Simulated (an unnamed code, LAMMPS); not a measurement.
**What do other settings change for aqueous Na+ and BF4-, 5.0 mol of salt per kg of water at 300 K (78 atoms)?**

Density of this cell: 1.27 g/cm³. The cell holds 78 atoms: 2 B, 8 F, 22 O, 44 H and 2 Na. Cell: a = 9.294 Å, b = 9.294 Å, c = 9.294 Å, α = 90.0°, β = 90.0°, γ = 90.0°. 22 H2O, 2 Na+, 2 BF4- placed at random, at 1.27 g/cm³; overlaps pushed apart, then 10 ps at 420 K with stiff harmonic cages for PF6 and BF4 with UFF radii; Joung-Cheatham ions (J. Phys. Chem. B 112, 9020 (2008)); SPC/E water (Berendsen, Grigera and Straatsma, J. Phys. Chem. 91, 6269 (1987)). Snapshot after 20 ps at 300 K and fixed volume.

Geometry: as built.

Reference run: Kohn-Sham DFT, PBE+D3(BJ), PAW (set soft_2), plane waves (unnamed code), cutoff 420 eV, Γ point, fixed occupations.

* r.m.s. force component: 0.5487 eV/Å
* pressure: -1.084 GPa
* gap (highest filled to lowest empty level): 4.356 eV
* SCF cycles: 9
* time: 5.1 s on 4 threads of Arm Neoverse V2, shared host

Variants, in no order:
A. support functions low
B. cutoff 200 eV
C. norm-conserving potentials (1320 eV)
D. functional HSE06+D3(BJ)
E. functional PBEsol+D3(BJ)

Q: Order the variants from the smallest to the largest r.m.s. change of the forces.

A, C, E, D, B.

```
                                variant  Δ force, r.m.s. (meV/Å)  share of r.m.s. force (%)
               A. support functions low                     11.5                       2.09
C. norm-conserving potentials (1320 eV)                     21.9                       3.99
            E. functional PBEsol+D3(BJ)                      110                       20.0
             D. functional HSE06+D3(BJ)                      347                       63.2
                       B. cutoff 200 eV                      575                        105
```

[Logs are printed without paths, hosts, clocks, repeated set-up lines and the standing remarks that a program may print on its own settings, such as how far it seeks lower states.]

[Hosts, paths, dates, database ids (printed as entryN), source tags and the programs' standing remarks are cut or masked in the printed files.]
